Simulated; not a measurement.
# V_O (site 2) in B2O3 (Cmc2_1), charge +2, part 2 of 2

How does the lattice of B2O3 (Cmc2_1) respond to V_O (site 2) at charge +2, and which states lie at the filling edge? The model is a cell of 80 host atoms with 1 O taken out.

Plane-wave PAW DFT, PBEsol; relaxation and single points of a defect supercell at fixed charge in a uniform background.

So far: The starting structure; Relaxing the atoms, PBEsol.

## Step 3: Single point on the relaxed structure

Level of this step: plane-wave PAW DFT, PBEsol; single point of a charged defect supercell on the structure relaxed with PBEsol.

This run also reports how far each state near the gap is spread.

Input file qp2.point/input.yaml:

```yaml
crystal:
  checkpoint: "../qp2.relax.run"
  host: checkpoint
total_charge: 2
basis:
  ecutwfc: 420
  xc_grid: 2
hamiltonian:
  xc: pbesol
kpoints:
  mp_grid: { grid: [1, 1, 1], shift: [0.25, 0.25, 0.25] }
scf:
  occupations: { method: fixed }
  max_iter: 80
output:
  forces: true
  eigenvalues: true
  charged_corrections:
    epsilon: [3.12, 2.97, 3.02]
    static_epsilon: [6.32, 6.24, 6.26]
    defect_position: [0.539439, 0.669738, 0.459207]
  eigenstates: { localisation: true }
  populations: true
  band_densities: [{ bands: [v1, v1] }, { bands: [c1, c1] }]
  write_density: true
  write_potential: true
  volumetric_format: npy
  elf: true
checkpoint:
  read: "../qp2.relax.run"
  write: "../qp2.point.run"
  compress: false
  write_wavefunctions: false
  write_every: 100000
```

Started as:

```sh
$ dft run input.yaml --threads 2 --pin off --max-ram 3768MiB --backend cpu --events-out ev --progress --plain --runs-dir out
```

Numbers of over 12 decimals in the logs are rounded to 6 here.

The program printed:

```text
[...]
crystal.checkpoint: the structure is that of <dir>, a `relax` run, at its step 8: its result, under pbesol at a charge of 2 e; 79 atoms read, 0 with a starting moment; crystal.structure_sha256 for this input is
[...]
Crystal: 79 atoms, lattice volume = 598.497 Å³
Basis set: ecut = 420 eV, 11727 PW (Γ), exchange–correlation on 128×128×120 points (8 copies of the dense FFT grid, shifted against one another)
Bands: 267, of which v1, the nominal top of the filled ones, is band 188 counted from 1 (187 counted from 0)
Symmetry: 1 space group operations
[...]
k-points: 1
[...]
SCF iter   1: F=—  HF=-31331.590017 eV  |F-HF|=—  |Δ(HF+E_count)|=         —  Δρ=1.54e-6  dr2=1.14e-8  ethr=9.60e-12  ⟨swp⟩=3.0  Hψ=629  notcnv=0
[...]
SCF iter   2: F=-31331.590017 eV  HF=-31331.590017 eV  |F-HF|=1.01e-9  |Δ(HF+E_count)|=  3.02e-10  Δρ=5.85e-7  dr2=2.42e-9  ethr=3.04e-12  ⟨swp⟩=8.0  Hψ=1250  notcnv=0
SCF 1 converged in 2 iterations: F = -31331.590017 eV  dr2 = 2.42e-9
[...]
SCF converged after 2 iterations
Free energy (F): -31331.590017 eV
[...]
Internal energy: -31331.590017 eV  (E = F + TS)
E sigma→0 (E₀):  -31331.590017 eV
Fermi energy:    5.618111 eV
[...]
--- Forces (eV/Å), atoms counted from 1 ---
  atom   1  B      0.00030215    -0.00119183    -0.00015113
  atom   2  B     -0.00012283     0.00075523     0.00073374
  [... 22 atoms left out ...]
  atom  25  O     -0.00171444     0.00023748     0.00145976
  [... 3 atoms left out ...]
  atom  29  O     -0.00121707     0.00110268    -0.00065374
  [... 2 atoms left out ...]
  atom  32  B     -0.00000868    -0.00205326    -0.00088951
  [... 16 atoms left out ...]
  atom  49  O      0.00048163     0.00047412     0.00130177
  [... 6 atoms left out ...]
  atom  56  O      0.00099601    -0.00003565     0.00081169
  [... 4 atoms left out ...]
  atom  61  B      0.00027632     0.00247145    -0.00030277
  [... 7 atoms left out ...]
  atom  69  O      0.00031004    -0.00011700    -0.00006638
  [... 2 atoms left out ...]
  atom  72  B      0.00057747    -0.00064461    -0.00027354
  [... 2 atoms left out ...]
  atom  75  O      0.00173296    -0.00119913    -0.00042620
  [... 3 atoms left out ...]
  atom  79  O     -0.00049671    -0.00110707    -0.00132610
  max |Σ_I F_I| component: 2.62e-5 eV/Å
[...]
F Makov-Payne    = n/a  (the rows are of the electrons' constant alone; dft place-levels tells what screens the charge)
[...]
--- Band table (eV) ---
[...]
--- Löwdin populations: 79 sites ---
  site symbol       q [e]
     0      B      2.3924
     1      B      2.3943
  [... 22 atoms left out ...]
    24      O      6.3036
  [... 3 atoms left out ...]
    28      O      6.2611
  [... 2 atoms left out ...]
    31      B      2.3280
  [... 16 atoms left out ...]
    48      O      6.2928
  [... 6 atoms left out ...]
    55      O      6.3162
  [... 4 atoms left out ...]
    60      B      2.3426
  [... 7 atoms left out ...]
    68      O      6.2966
  [... 2 atoms left out ...]
    71      B      2.3389
  [... 2 atoms left out ...]
    74      O      6.3534
  [... 3 atoms left out ...]
    78      O      6.2798
  spilling = 0.007325 (of n_electrons = 376.000000)
--- Band densities, each state counted as filled ---
  window                                       electrons  max residual (eV)  cut levels
  bands: [v1, v1]                               2.000000             1.8e-9           0
  bands: [c1, c1]                               2.000000             9.4e-5           0
```

It took 13 s on 2 threads of Arm Neoverse V2, shared host; peak memory 1 GiB.

From eigenstates.tsv, first k-point; energies on the run's zero. The participation number counts the atoms that a state is spread over, of 79; bands count from 0.

| spin | band | energy (eV) | occupation | participation | largest share on | share |
| --- | --- | --- | --- | --- | --- | --- |
| both | 182 | 5.354 | 2.00 | 24.0 | O45 | 0.12 |
| both | 183 | 5.426 | 2.00 | 23.6 | O26 | 0.11 |
| both | 184 | 5.469 | 2.00 | 28.4 | O26 | 0.08 |
| both | 185 | 5.489 | 2.00 | 16.9 | O6 | 0.17 |
| both | 186 | 5.540 | 2.00 | 22.3 | O26 | 0.10 |
| both | 187 | 5.618 | 2.00 | 26.3 | O26 | 0.09 |
| both | 188 | 10.605 | 0.00 | 9.0 | B61 | 0.25 |
| both | 189 | 11.966 | 0.00 | 8.5 | B61 | 0.25 |
| both | 190 | 12.152 | 0.00 | 6.3 | B72 | 0.31 |
| both | 191 | 13.442 | 0.00 | 24.1 | B61 | 0.11 |
| both | 192 | 14.350 | 0.00 | 42.0 | B24 | 0.05 |

Under PBEsol at one point at (¼, ¼, ¼), the highest filled state is spread over 26 of 79 atoms, and the lowest empty one, 4.99 eV above it, is spread over 9 of 79 atoms.

Valence electrons by atom (Löwdin), nearest atoms first, with the excess over far atoms of the same element, which can also hold differences between inequivalent host sites (the log counts sites from 0):

| atom | distance from the centre (Å) | electrons | excess |
| --- | --- | --- | --- |
| B61 | 1.89 | 2.343 | -0.049 |
| B72 | 1.93 | 2.339 | -0.053 |
| B32 | 2.00 | 2.328 | -0.063 |
| O56 | 2.31 | 6.316 | -0.003 |
| O29 | 2.35 | 6.261 | -0.058 |
| O25 | 2.36 | 6.304 | -0.015 |
| O75 | 2.39 | 6.353 | 0.034 |
| O79 | 2.40 | 6.280 | -0.039 |

Smooth density of the highest filled band in the ac plane at fractional y = 0.670, through the centre, with atoms of B and O within 0.45 Å of it.

Values in Å⁻³, 12 rows by 16 columns, each cell a mean:
```
0.11 0.08 0.01 0.00 0.00 0.00 0.00 0.00 0.02 0.01 0.00 0.00 0.00 0.00 0.00 0.04
0.00 0.01 0.00 0.00 0.00 0.00 0.00 0.00 0.00 0.00 0.00 0.00 0.00 0.01 0.01 0.00
0.00 0.00 0.00 0.00 0.00 0.02 0.01 0.00 0.00 0.00 0.00 0.00 0.00 0.04 0.03 0.00
0.00 0.00 0.00 0.00 0.00 0.02 0.01 0.00 0.00 0.00 0.00 0.00 0.00 0.03 0.02 0.00
0.00 0.00 0.00 0.00 0.00 0.00 0.00 0.00 0.00 0.00 0.00 0.00 0.00 0.00 0.00 0.00
0.02 0.01 0.00 0.00 0.00 0.00 0.00 0.00 0.00 0.00 0.00 0.00 0.00 0.00 0.00 0.01
0.06 0.05 0.01 0.00 0.00 0.00 0.00 0.00 0.00 0.00 0.00 0.00 0.00 0.00 0.00 0.02
0.00 0.00 0.00 0.00 0.00 0.00 0.00 0.00 0.00 0.00 0.00 0.00 0.00 0.00 0.00 0.00
0.00 0.00 0.00 0.00 0.00 0.00 0.00 0.00 0.00 0.00 0.00 0.00 0.01 0.03 0.01 0.00
0.00 0.00 0.00 0.00 0.00 0.00 0.00 0.00 0.00 0.00 0.00 0.00 0.01 0.05 0.02 0.00
0.00 0.00 0.00 0.00 0.00 0.00 0.00 0.00 0.00 0.00 0.00 0.00 0.00 0.00 0.00 0.00
0.02 0.01 0.00 0.00 0.00 0.00 0.00 0.00 0.00 0.00 0.00 0.00 0.00 0.00 0.00 0.01
```
Columns run along a (9.1 Å), rows up along c (8.3 Å). Atoms in or near the plane, at fractional coordinates: B at (0.00, 0.28), O at (0.37, 0.27), O at (0.04, 0.46), B at (0.00, 0.78), O at (0.38, 0.74), O at (0.04, 0.96), B at (0.49, 0.24), O at (0.87, 0.26), B at (0.50, 0.78), O at (0.88, 0.75), O at (0.54, 0.96).

Smooth density of the lowest empty band in the ac plane at fractional y = 0.670, through the centre, with atoms of B and O within 0.45 Å of it.

Ten steps, logarithmic in the rise over the least value, from '_' (0.00 Å⁻³) to '@' (0.32 Å⁻³), each cell a mean:
```
________________________::--..____________________
____________________________..____________________
__________________________________________________
__________________________......__________________
________________________..----::__________________
________________________::----::..________________
__________________________......__________________
________________________........__________________
____________________..::--======--..______________
__________________..::==++****++==::______________
__________________..--==****##**++--..____________
__________________..--++**####**++--..____________
____________________--++######**++--..____________
____________..::--::--**%%%%%%**++--..____________
____________..--****--##@@@@%%**==::______________
______________::++##==##@@@@%%++--..______________
____________..--++==--++##**==::..________________
____________::==++--==##%%**--____________________
____________..::::..--**##**==..__________________
______________..____::==++==::____________________
______________________..::..______________________
__________________________....____________________
```
Columns run along a (9.1 Å), rows up along c (8.3 Å). Atoms in or near the plane, at fractional coordinates: B at (0.00, 0.28), O at (0.37, 0.27), O at (0.04, 0.46), B at (0.00, 0.78), O at (0.38, 0.74), O at (0.04, 0.96), B at (0.49, 0.24), O at (0.87, 0.26), B at (0.50, 0.78), O at (0.88, 0.75), O at (0.54, 0.96).

Valence density in the ac plane at fractional y = 0.670, through the centre, with atoms of B and O within 0.45 Å of it. It is the smooth field of the valence electrons, not physical close to the nuclei.

Values in e/Å³, 12 rows by 16 columns, each cell a mean:
```
5.7 3.7 0.4 0.1 0.0 0.0 0.1 1.1 5.7 3.9 0.4 0.1 0.0 0.0 0.1 1.2
1.5 0.8 0.1 0.0 0.1 0.3 0.3 0.6 1.6 1.0 0.2 0.0 0.1 0.3 0.4 0.6
0.5 0.4 0.1 0.1 0.5 2.5 2.1 0.8 0.5 0.4 0.1 0.1 0.6 2.9 2.4 0.8
0.4 0.4 0.2 0.1 0.4 2.0 1.6 0.5 0.4 0.3 0.2 0.1 0.4 2.0 1.6 0.5
0.2 0.2 0.1 0.0 0.1 0.2 0.1 0.1 0.1 0.1 0.1 0.0 0.1 0.1 0.1 0.1
2.2 1.4 0.2 0.0 0.0 0.0 0.0 0.0 0.0 0.0 0.0 0.0 0.0 0.0 0.1 0.5
5.7 3.6 0.4 0.0 0.0 0.0 0.0 0.0 0.0 0.0 0.0 0.0 0.0 0.0 0.1 1.2
1.5 0.8 0.1 0.1 0.2 0.6 0.5 0.2 0.1 0.0 0.0 0.0 0.1 0.4 0.4 0.6
0.5 0.4 0.1 0.1 0.8 3.8 2.7 0.8 0.4 0.3 0.1 0.1 0.7 3.0 2.2 0.8
0.4 0.4 0.2 0.1 0.4 1.5 1.3 0.6 0.5 0.4 0.2 0.1 0.4 1.7 1.2 0.4
0.2 0.2 0.1 0.0 0.0 0.1 0.1 0.2 0.2 0.2 0.1 0.0 0.1 0.1 0.1 0.1
2.2 1.4 0.2 0.0 0.0 0.0 0.1 0.4 1.9 1.3 0.2 0.0 0.0 0.0 0.1 0.5
```
Columns run along a (9.1 Å), rows up along c (8.3 Å). Atoms in or near the plane, at fractional coordinates: B at (0.00, 0.28), O at (0.37, 0.27), O at (0.04, 0.46), B at (0.00, 0.78), O at (0.38, 0.74), O at (0.04, 0.96), B at (0.49, 0.24), O at (0.87, 0.26), B at (0.50, 0.78), O at (0.88, 0.75), O at (0.54, 0.96).

From the caveats of place-levels on the PBEsol run of this state at one point at (¼, ¼, ¼), each cut to its opening words:

- charge +2: how wide its charge is, is not read beside other atoms or cores, and a band state would take no correction
- charge +2: its displacements don't fall off away from the defect: farther atoms stand 0.025 Å off the host's places

## Step 4: Summary of results

```yaml
charge: +2
total_moment: none, the run has no spin polarisation
energy_gained_in_the_first_finished_relaxation_of_this_state_as_set_up: 7.60 eV, from the randomly displaced start
largest_displacement_from_the_ideal_sites: 0.48 Å
atoms_nearest_to_the_centre: B 1.89, B 1.93, B 2.00, O 2.31, O 2.35, O 2.36, O 2.39, O 2.40, O 2.40, O 2.40 Å
correction_by_place_levels_image_charge_and_alignment_pbesol: 0.92 eV
highest_filled_state_at_the_first_k_point: spread over 26 of 79 atoms
lowest_empty_state_at_the_first_k_point: 4.99 eV above it, spread over 9 of 79 atoms
```

**Reading.** At charge +2 the cell relaxes by 7.60 eV from its start (a figure that depends in part on that start) in its first finished relaxation; after the last one (PBEsol) atoms stand up to 0.48 Å from the ideal sites; at the first k-point the highest filled state is spread over 26 of 79 atoms and the lowest empty one lies 4.99 eV above it. place-levels (PBEsol) holds charge +2 at 0 μB, and puts (+2/+1) at 2.67 eV (no change of the lowest state) above the valence top, with a gap of 8.41 eV. The energy fell by 7.601 eV from the randomly displaced start; against the sites as typed, B32 ends farthest off, by 0.48 Å, once the mean shift is taken out. What this leaves open: one k-point off the zone centre stands for the whole zone; the images are only 8.3 Å apart; PBEsol makes the gap too small and tends to spread out bound carriers.

[Logs are printed without paths, hosts, clocks, repeated set-up lines and the standing remarks that a program may print on its own settings, such as how far it seeks lower states.]

[Hosts, paths, dates, database ids (printed as entryN), source tags and the programs' standing remarks are cut or masked in the printed files.]

[A defect's name tells the site on which it was built; relaxed atoms can leave that site.]

[For some hosts the program warned that the k-mesh of the response run may be too coarse for force constants and the static dielectric constant; such warnings are not shown here.]
